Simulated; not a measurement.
# Collinear magnetic orders of GdIn

A self-consistent run ends on one state, which hangs on the start. Several orders of GdIn are therefore started and their energies compared.

Method: PBEsol with U = 6 eV on Gd f; plane-wave spin-polarised DFT, collinear, default PAW files, self-consistent single point.

**1. The starting structure**

Symmetry: P4/mmm, No. 123, tetragonal system. The conventional cell has a = 3.830 Å, b = 3.830 Å, c = 3.640 Å, α = 90.00°, β = 90.00°, γ = 90.00°. Nearest to Gd lie 8 In at 3.26 Å and 2 Gd at 3.64 Å. In has 8 Gd at 3.26 Å and 2 In at 3.64 Å nearest. Farther neighbours are not listed.

As a file:

```cif
data_structure
_symmetry_space_group_name_H-M 'P 1'
_symmetry_Int_Tables_number 1
_cell_length_a 3.8300
_cell_length_b 3.8300
_cell_length_c 3.6400
_cell_angle_alpha 90.000
_cell_angle_beta 90.000
_cell_angle_gamma 90.000
_cell_volume 53.39
loop_
_atom_site_label
_atom_site_type_symbol
_atom_site_fract_x
_atom_site_fract_y
_atom_site_fract_z
_atom_site_occupancy
Gd1 Gd 0.00000 0.00000 0.00000 1
In2 In 0.50000 0.50000 0.50000 1
```

**2. Start 1: ferro +**

The first start has every moment pointing the same way.

Input file input.yaml:

```yaml
crystal:
  lattice:
    - [3.83, 0.0, 0.0]
    - [0.0, 3.83, 0.0]
    - [0.0, 0.0, 3.64]
  atoms:
    - { symbol: Gd, position: [0.0, 0.0, 0.0], spin: 7.0 }
    - { symbol: In, position: [0.5, 0.5, 0.5] }
magnetization:
  spin_polarized: true
kpoints:
  mp_grid: { grid: [10, 10, 10] }
hamiltonian:
  xc: pbesol
  hubbard: { sites: [{ species: Gd, l: f, u_eff: 6.0 }] }
scf:
  occupations: { method: fermi_dirac, width: 0.1 }
  lower_state_search: "off"
checkpoint:
  write: ground.run
  compress: false
  write_wavefunctions: false
  write_every: 100000
```

Started as:

```bash
$ dft run input.yaml --threads 4 --pin off --max-ram 8192MiB --backend cpu --events-out ev --progress --plain --runs-dir out
```

Numbers of over 12 decimals in the logs are rounded to 6 here.

Output:

```text
Gd: projections on atomic orbitals take those of the free atom [Kr 4d10] 4f7 5s2 5p6 5d1 6s2, of charge +0.00 (hamiltonian.pseudopotentials.projection_atoms); the dataset's partial waves leave at most 2.5e-4 of an orbital's norm unspanned inside its sphere
In: projections on atomic orbitals take those of the free atom [Kr] 4d10 5s2 5p1, of charge +0.00 (hamiltonian.pseudopotentials.projection_atoms); the dataset's partial waves leave at most 3.8e-6 of an orbital's norm unspanned inside its sphere
Engine: dft, aarch64-unknown-linux-gnu
Pseudopotentials: kind: paw
Pseudopotential: Gd, paw, valence charge 18, recommended cutoff 420 eV (normal), Gd.paw
Pseudopotential: In, paw, valence charge 13, recommended cutoff 420 eV (normal), In.paw
Functional definition: PBEsol
  exchange = pbesol_x
  correlation = pbesol_c
Crystal: 2 atoms, lattice volume = 53.395 Å³
Basis set: ecut = 420 eV, 1029 PW (Γ)
Bands: 23, of which v1, the nominal top of the filled ones, is band 16 counted from 1 (15 counted from 0)
Symmetry: 16 space group operations
Space group: P4/mmm (ITA 123), of the structure as read, at distance tolerance 3.8e-5 Å
Magnetic group: BNS 123.339 (UNI 999), of the structure as read, at distance tolerance 3.8e-5 Å
k-points: 126 of 1000
Non-local potential: Gd, projectors of the file, l = 0: 3, l = 1: 2, l = 2: 2, l = 3: 3
Non-local potential: In, projectors of the file, l = 0: 2, l = 1: 2, l = 2: 2, l = 3: 2
PAW form: soft (Blöchl's): semilocal exchange-correlation on the pseudo side does not see the compensation charge
PAW frozen core: Gd, regenerated for the run's functional, and the local potential with it (the file was generated under x = pbe(κ = 0.804, μ = 0.219515), c = pbe(β = 0.066725))
PAW frozen core: In, regenerated for the run's functional, and the local potential with it (the file was generated under x = pbe(κ = 0.804, μ = 0.219515), c = pbe(β = 0.066725))
PAW one-centre angular grid: Gd, 590 points (default); XC on 64 Gauss nodes
PAW one-centre angular grid: In, 590 points (default); XC on 64 Gauss nodes
Initial density: superposition of atomic densities (chi_scale 0.1, normalization cell)
Starting moments: Σ|m| = 7 μB on 1 of 2 sites
Initial wavefunctions: pseudopotential atomic-orbital guess
Functional: x = pbesol(κ = 0.804, μ = 0.123457), c = pbesol(β = 0.046)
SCF iter   1: F=—  HF=-14751.910716 eV  |F-HF|=—  |Δ(HF+E_count)|=         —  Δρ=2.37e-1 (↑1.87e-1 ↓2.37e-1)  dr2=1.46e0  dr2_m=2.19e1  M=7.754 μB ∫|m|=7.787 μB  β_m=1.00  ethr=3.10e-3  ⟨swp⟩=5.2  Hψ=22436  notcnv=0
preconditioner: auto → Kerker (q_TF=auto, 2.492 Å⁻¹)  [metal: Δε(μ)=0.006 eV  Ē_g=13.950 eV  σ=0.100 eV  W_gap=0.01  n_scr=18 (ndim 8)  ℏωp=27.4 eV  f_vac=0.000  D(μ)=1.62/eV (n_scr^D=10)]
spin=Collinear: Kerker preconditioning applied to the charge; magnetization (m = ρ↑ − ρ↓) channel mixes plain (no charge-response kernel on spin).
SCF iter   2: F=—  HF=-14747.903828 eV  |F-HF|=—  |Δ(HF+E_count)|=    4.01e0  Δρ=3.25e-2 (↑9.76e-3 ↓3.25e-2)  dr2=6.30e-1  dr2_m=1.35e-1  M=7.511 μB ∫|m|=7.589 μB  β_m=0.30  ethr=3.10e-3  ⟨swp⟩=2.6  Hψ=14282  notcnv=0  defer=186
SCF iter   3: F=—  HF=-14751.454677 eV  |F-HF|=—  |Δ(HF+E_count)|=    3.55e0  Δρ=1.62e-2 (↑1.56e-2 ↓1.62e-2)  dr2=4.74e-2  dr2_m=1.12e-1  M=7.490 μB ∫|m|=7.570 μB  β_m=0.30  ethr=2.03e-3  ⟨swp⟩=2.8  Hψ=12132  notcnv=0  defer=186
SCF iter   4: F=—  HF=-14752.940280 eV  |F-HF|=—  |Δ(HF+E_count)|=    1.49e0  Δρ=1.09e-2 (↑1.09e-2 ↓9.92e-3)  dr2=1.05e-2  dr2_m=5.11e-2  M=7.465 μB ∫|m|=7.545 μB  β_m=0.30  ethr=1.53e-4  ⟨swp⟩=3.0  Hψ=13687  notcnv=0  defer=176
SCF iter   5: F=—  HF=-14753.647582 eV  |F-HF|=—  |Δ(HF+E_count)|=   7.07e-1  Δρ=9.73e-3 (↑9.73e-3 ↓5.64e-3)  dr2=5.19e-3  dr2_m=2.85e-2  M=7.449 μB ∫|m|=7.530 μB  β_m=0.30  ethr=3.40e-5  ⟨swp⟩=2.5  Hψ=11420  notcnv=0  defer=174
SCF iter   6: F=—  HF=-14753.973572 eV  |F-HF|=—  |Δ(HF+E_count)|=   3.26e-1  Δρ=6.77e-3 (↑6.77e-3 ↓3.97e-3)  dr2=2.56e-3  dr2_m=1.39e-2  M=7.430 μB ∫|m|=7.512 μB  β_m=0.30  ethr=1.67e-5  ⟨swp⟩=2.0  Hψ=10260  notcnv=0  defer=174
SCF iter   7: F=—  HF=-14754.138501 eV  |F-HF|=—  |Δ(HF+E_count)|=   1.65e-1  Δρ=3.71e-3 (↑2.96e-3 ↓3.71e-3)  dr2=7.02e-4  dr2_m=5.23e-3  M=7.414 μB ∫|m|=7.496 μB  β_m=0.30  ethr=8.27e-6  ⟨swp⟩=2.5  Hψ=11296  notcnv=0  defer=174
SCF iter   8: F=—  HF=-14754.217215 eV  |F-HF|=—  |Δ(HF+E_count)|=   7.87e-2  Δρ=2.50e-3 (↑2.50e-3 ↓2.41e-3)  dr2=1.50e-5  dr2_m=2.94e-3  M=7.403 μB ∫|m|=7.486 μB  β_m=0.30  ethr=2.26e-6  ⟨swp⟩=2.3  Hψ=11139  notcnv=0  defer=148
SCF iter   9: F=—  HF=-14754.258311 eV  |F-HF|=—  |Δ(HF+E_count)|=   4.11e-2  Δρ=1.70e-3 (↑1.70e-3 ↓1.65e-3)  dr2=9.54e-6  dr2_m=1.37e-3  M=7.394 μB ∫|m|=7.477 μB  β_m=0.30  ethr=4.84e-8  ⟨swp⟩=3.1  Hψ=14144  notcnv=0  defer=145
SCF iter  10: F=—  HF=-14754.278897 eV  |F-HF|=—  |Δ(HF+E_count)|=   2.06e-2  Δρ=1.24e-3 (↑1.02e-3 ↓1.24e-3)  dr2=3.94e-5  dr2_m=6.17e-4  M=7.386 μB ∫|m|=7.469 μB  β_m=0.30  ethr=3.08e-8  ⟨swp⟩=2.8  Hψ=12375  notcnv=0  defer=145
[...]
SCF iter  12: F=—  HF=-14754.294542 eV  |F-HF|=—  |Δ(HF+E_count)|=   5.15e-3  Δρ=7.05e-4 (↑7.05e-4 ↓6.01e-4)  dr2=1.13e-5  dr2_m=2.06e-4  M=7.376 μB ∫|m|=7.459 μB  β_m=0.30  ethr=2.57e-8  ⟨swp⟩=2.1  Hψ=10614  notcnv=0  defer=144
SCF iter  13: F=—  HF=-14754.297084 eV  |F-HF|=—  |Δ(HF+E_count)|=   2.54e-3  Δρ=4.62e-4 (↑4.62e-4 ↓4.60e-4)  dr2=2.41e-7  dr2_m=1.04e-4  M=7.372 μB ∫|m|=7.455 μB  β_m=0.30  ethr=2.57e-8  ⟨swp⟩=2.0  Hψ=10645  notcnv=0  defer=144
SCF iter  14: F=—  HF=-14754.298393 eV  |F-HF|=—  |Δ(HF+E_count)|=   1.31e-3  Δρ=3.73e-4 (↑3.73e-4 ↓3.45e-4)  dr2=1.04e-6  dr2_m=6.28e-5  M=7.369 μB ∫|m|=7.452 μB  β_m=0.30  ethr=3.23e-10  ⟨swp⟩=4.1  Hψ=18503  notcnv=0
SCF iter  15: F=—  HF=-14754.299053 eV  |F-HF|=—  |Δ(HF+E_count)|=   6.60e-4  Δρ=2.71e-4 (↑2.69e-4 ↓2.71e-4)  dr2=3.51e-7  dr2_m=3.55e-5  M=7.366 μB ∫|m|=7.449 μB  β_m=0.30  ethr=7.78e-10  ⟨swp⟩=3.0  Hψ=12410  notcnv=0  defer=144
Mixer restart at iter 15: flushing history
spin-set hold released at iteration 15 (site moments contracting): the magnetisation degrees of freedom join the quasi-Newton model from the next iteration; the mixer history was flushed
SCF iter  16: F=—  HF=-14754.299389 eV  |F-HF|=—  |Δ(HF+E_count)|=   3.36e-4  Δρ=2.16e-4 (↑2.16e-4 ↓2.12e-4)  dr2=1.41e-7  dr2_m=2.24e-5  M=7.364 μB ∫|m|=7.447 μB  β_m=0.65  ethr=7.78e-10  ⟨swp⟩=3.3  Hψ=12198  notcnv=0  defer=143
SCF iter  17: F=—  HF=-14754.299768 eV  |F-HF|=—  |Δ(HF+E_count)|=   3.79e-4  Δρ=9.19e-5 (↑9.19e-5 ↓5.63e-5)  dr2=2.48e-6  dr2_m=2.33e-6  M=7.357 μB ∫|m|=7.439 μB  β_m=0.59  ethr=3.23e-10  ⟨swp⟩=4.5  Hψ=18896  notcnv=0
SCF iter  18: F=—  HF=-14754.299769 eV  |F-HF|=—  |Δ(HF+E_count)|=   1.09e-6  Δρ=5.23e-5 (↑5.23e-5 ↓4.56e-5)  dr2=1.97e-7  dr2_m=1.16e-6  M=7.356 μB ∫|m|=7.439 μB  β_m=0.79  ethr=4.56e-10  ⟨swp⟩=2.9  Hψ=11282  notcnv=0  defer=143
SCF iter  19: F=—  HF=-14754.299774 eV  |F-HF|=—  |Δ(HF+E_count)|=   5.03e-6  Δρ=2.30e-5 (↑2.30e-5 ↓1.95e-5)  dr2=1.18e-7  dr2_m=2.10e-7  M=7.355 μB ∫|m|=7.437 μB  β_m=0.90  ethr=3.23e-10  ⟨swp⟩=3.7  Hψ=15348  notcnv=0
SCF iter  20: F=-14754.299775 eV  HF=-14754.299775 eV  |F-HF|=1.21e-8  |Δ(HF+E_count)|=   1.11e-6  Δρ=4.16e-6 (↑4.16e-6 ↓3.43e-6)  dr2=7.43e-9  dr2_m=6.19e-9  M=7.354 μB ∫|m|=7.436 μB  ethr=3.23e-10  ⟨swp⟩=3.2  Hψ=14592  notcnv=0
SCF 1 converged in 20 iterations: F = -14754.299775 eV  dr2 = 7.43e-9
  greatest PAW one-centre occupation: 0.998 electrons in one spin orbital (limit 2), on the Gd atom at site 0 (counted from 0), in its partial waves of l = 0
SCF converged after 20 iterations
Magnetization: 7.3536 μB (19.1768 up, 11.8232 down)
Absolute magnetization: 7.4350 μB (∫|ρ↑−ρ↓|, with the PAW one-centre terms)
Spin contamination: 0.0215 ħ² per cell (⟨S²⟩ above its minimum at these occupations)
Per-site moments (μB) at R_I (Å): [(7.216185, 1.345967), (-0.031271, 1.345967)]
Free energy (F): -14754.299775 eV
Harris-Foulkes:  -14754.299775 eV  (|F-HF|=1.21e-8)
Internal energy: -14754.254698 eV  (E = F + TS)
E sigma→0 (E₀):  -14754.277237 eV
Entropy (-TS):   -0.045077 eV (-22.539 meV/atom)
Fermi energy:    12.816522 eV
--- Per-component energies (eV) ---
  E_band       = -41.454592
  E_kinetic    = 649.112160
  E_local      = -3019.675332  (includes V_loc(G=0)·N_el)
  E_nonlocal   = 654.714198
  E_hartree    = 1226.769966
  E_xc         = -447.131480
  E_vxc        = -354.823790  (∫ρ·V_xc dr)
  E_hubbard    = 0.053777  (on-site DFT+U / exact-exchange correction)
  E_vhub       = -20.924281  (the Hubbard potential's part of the band-sum identity)
  E_paw        = -10427.236532  (= ΣΔE_a)
  E_vpaw       = -403.399369  (= ΣTr[D̂ρ^β])
  E_aug_tail   = 0.000025  (compensation charges beyond the density's cutoff)
  E_ewald      = -3391.758555
  E_core_change = 0.897073  (= ΣΔE_core)
  E_smearing   = -0.045077  (= −TS)
  E_closure    = -0.000000  (closes the sum)
  Σ components = -14754.299775   (vs F -14754.299775, Δ=0.00e0)
Occupation matrices written to <dir>
```

The job ended after 11 s (4 threads of Arm Neoverse V1, shared host; peak memory 0.57 GiB; 39 s of CPU time).

Reading the cycles: dr2 is the Hartree energy of the density residual (eV), the measure of convergence; HF is the Harris–Foulkes estimate of the energy, which meets the free energy F at convergence.

Site moment by atom:

```tsv
atom	site moment (μB)
Gd1	7.22
In2	-0.03
```

The run ends ferromagnetic, with moments up to 7.22 μB.

**3. Start 2: antiferro q=(0,1/2,0) +−**

Wavevectors q are in fractions of the reciprocal vectors of the first cell as typed.

Opposed moments come next; the k mesh has the same density, so that energies compare.

The cell is doubled to 4 atoms to hold this order.

input.yaml, the sections that differ from step 2:

```yaml
crystal:
  lattice:
    - [3.83, 0.0, 0.0]
    - [0.0, 7.66, 0.0]
    - [0.0, 0.0, 3.64]
  atoms:
    - { symbol: Gd, position: [0.0, 0.0, 0.0], spin: 7.0 }
    - { symbol: Gd, position: [0.0, 0.5, 0.0], spin: -7.0 }
    - { symbol: In, position: [0.5, 0.25, 0.5] }
    - { symbol: In, position: [0.5, 0.75, 0.5] }
kpoints:
  mp_grid: { grid: [10, 5, 10] }
# magnetization, hamiltonian, scf, checkpoint: as in step 2
```

Output:

```text
[...]
Crystal: 4 atoms, lattice volume = 106.790 Å³
Basis set: ecut = 420 eV, 2077 PW (Γ)
Bands: 46, of which v1, the nominal top of the filled ones, is band 31 counted from 1 (30 counted from 0)
Symmetry: 8 space group operations
[...]
k-points: 108 of 500
[...]
Starting moments: Σ|m| = 14 μB on 2 of 4 sites
Starting magnetic order: antiferromagnet; a translation exchanges its spin sublattices: spin-degenerate at every k-point
[...]
SCF iter   1: F=—  HF=-29504.005207 eV  |F-HF|=—  |Δ(HF+E_count)|=         —  Δρ=2.14e-1 (↑2.14e-1 ↓2.14e-1)  dr2=2.91e0  dr2_m=4.39e1  M=0.000 μB ∫|m|=15.636 μB  β_m=1.00  ethr=3.10e-3  ⟨swp⟩=6.1  Hψ=18525  notcnv=0  defer=32
[...]
SCF iter  12: F=-29508.653586 eV  HF=-29508.653586 eV  |F-HF|=3.63e-8  |Δ(HF+E_count)|=   8.73e-8  Δρ=3.64e-6 (↑3.64e-6 ↓3.64e-6)  dr2=6.87e-8  dr2_m=5.62e-9  M=0.000 μB ∫|m|=15.174 μB  ethr=1.61e-10  ⟨swp⟩=2.0  Hψ=15578  notcnv=0
SCF 1 converged in 12 iterations: F = -29508.653586 eV  dr2 = 6.87e-8
[...]
SCF converged after 12 iterations
Magnetization: 0.0000 μB (31.0000 up, 31.0000 down)
Absolute magnetization: 15.1800 μB (∫|ρ↑−ρ↓|, with the PAW one-centre terms)
[...]
Per-site moments (μB) at R_I (Å): [(7.286918, 1.345967), (-7.286918, 1.345967), (-2.3233440008577977e-16, 1.345967), (2.8915971026102214e-16, 1.345967)]
Free energy (F): -29508.653586 eV
[...]
Internal energy: -29508.590561 eV  (E = F + TS)
E sigma→0 (E₀):  -29508.622073 eV
Entropy (-TS):   -0.063024 eV (-15.756 meV/atom)
Fermi energy:    12.801620 eV
[...]
Occupation matrices written to <dir>
```

Elapsed: 13 s, on 4 threads; peak memory 1.1 GiB; 52 s of CPU time.

Site moment by atom:

```tsv
atom	site moment (μB)
Gd1	7.29
Gd2	-7.29
In3	0.00
In4	0.00
```

The run ends antiferromagnetic, with moments up to 7.29 μB, 13.5 meV an atom below the first run in free energy.

**4. Run 3 (antiferro q=(1/2,1/2,1/2) +−)**

The density is converged from the given moments; the state reached depends on that start.

The cell is doubled to 4 atoms to hold this order.

This run holds the same structure in another cell (a 3.830 → 7.660 Å, b 7.660 → 5.416 Å, c 3.640 → 5.284 Å, α 90.0 → 59.2°, β 90.0 → 43.5°, γ 90.0 → 45.0°).

input.yaml, the sections that differ from step 3:

```yaml
crystal:
  lattice:
    - [7.66, 0.0, 0.0]
    - [3.83, 3.83, 0.0]
    - [3.83, 0.0, 3.64]
  atoms:
    - { symbol: Gd, position: [0.0, 0.0, 0.0], spin: 7.0 }
    - { symbol: Gd, position: [0.5, 0.0, 0.0], spin: -7.0 }
    - { symbol: In, position: [0.75, 0.5, 0.5] }
    - { symbol: In, position: [0.25, 0.5, 0.5] }
kpoints:
  mp_grid: { grid: [5, 10, 10] }
# magnetization, hamiltonian, scf, checkpoint: as in step 3
```

Output:

```text
[...]
Crystal: 4 atoms, lattice volume = 106.790 Å³
Basis set: ecut = 420 eV, 2085 PW (Γ)
Bands: 46, of which v1, the nominal top of the filled ones, is band 31 counted from 1 (30 counted from 0)
Symmetry: 16 space group operations
[...]
k-points: 63 of 500
[...]
Starting moments: Σ|m| = 14 μB on 2 of 4 sites
[...]
Per-site moments (μB) at R_I (Å): [(7.164950, 1.345967), (-7.164950, 1.345967), (1.6512494454849608e-16, 1.345967), (-1.1684388477332107e-16, 1.345967)]
Free energy (F): -29508.578127 eV
[...]
Internal energy: -29508.505329 eV  (E = F + TS)
E sigma→0 (E₀):  -29508.541728 eV
Entropy (-TS):   -0.072797 eV (-18.199 meV/atom)
Fermi energy:    12.787808 eV
[...]
Occupation matrices written to <dir>
[key lines of the parts left out:]
SCF converged after 17 iterations
Magnetization: 0.0000 μB (31.0000 up, 31.0000 down)
```

Elapsed: 9.6 s, on 4 threads; peak memory 0.85 GiB.

Site moment by atom:

```tsv
atom	site moment (μB)
Gd1	7.16
Gd2	-7.16
In3	0.00
In4	0.00
```

The run ends antiferromagnetic, with moments up to 7.16 μB, 5.36 meV an atom above the first run in free energy.

**5. Start 4: antiferro q=(1/2,1/2,0) +−**

The density is converged from the given moments; the state reached depends on that start.

This order needs a doubled cell of 4 atoms.

This run holds the same structure in another cell (c 5.284 → 3.640 Å, α 59.2 → 90.0°, β 43.5 → 90.0°).

input.yaml, the sections that differ from step 4:

```yaml
crystal:
  lattice:
    - [7.66, 0.0, 0.0]
    - [3.83, 3.83, 0.0]
    - [0.0, 0.0, 3.64]
  atoms:
    - { symbol: Gd, position: [0.0, 0.0, 0.0], spin: 7.0 }
    - { symbol: Gd, position: [0.5, 0.0, 0.0], spin: -7.0 }
    - { symbol: In, position: [0.0, 0.5, 0.5] }
    - { symbol: In, position: [0.5, 0.5, 0.5] }
# magnetization, kpoints, hamiltonian, scf, checkpoint: as in step 4
```

Output:

```text
[...]
Crystal: 4 atoms, lattice volume = 106.790 Å³
Basis set: ecut = 420 eV, 2073 PW (Γ)
Bands: 46, of which v1, the nominal top of the filled ones, is band 31 counted from 1 (30 counted from 0)
Symmetry: 16 space group operations
[...]
k-points: 72 of 500
[...]
Starting moments: Σ|m| = 14 μB on 2 of 4 sites
[...]
Per-site moments (μB) at R_I (Å): [(7.254626, 1.345967), (-7.254626, 1.345967), (-1.1517569077926167e-16, 1.345967), (9.867976114781658e-17, 1.345967)]
Free energy (F): -29508.622242 eV
[...]
Internal energy: -29508.557912 eV  (E = F + TS)
E sigma→0 (E₀):  -29508.590077 eV
Entropy (-TS):   -0.064330 eV (-16.083 meV/atom)
Fermi energy:    12.788225 eV
[...]
Occupation matrices written to <dir>
[key lines of the parts left out:]
SCF converged after 13 iterations
Magnetization: 0.0000 μB (31.0000 up, 31.0000 down)
```

Elapsed: 9.2 s, on 4 threads; peak memory 0.89 GiB.

The run ends antiferromagnetic, with moments up to 7.25 μB, 5.67 meV an atom below the first run in free energy.

[end of part 1 of 2]

[Logs and program files are shortened in this print: banners, set-up blocks, solver, clock and traceback lines can be left out without a mark of their own.]

[Logs are printed without paths, hosts, clocks, repeated set-up lines and the standing remarks that a program may print on its own settings, such as how far it seeks lower states.]

[Hosts, paths, dates, database ids (printed as entryN), source tags and the programs' standing remarks are cut or masked in the printed files.]

[Where a cell is said to come from a database of computed structures, the database is the Materials Project.]
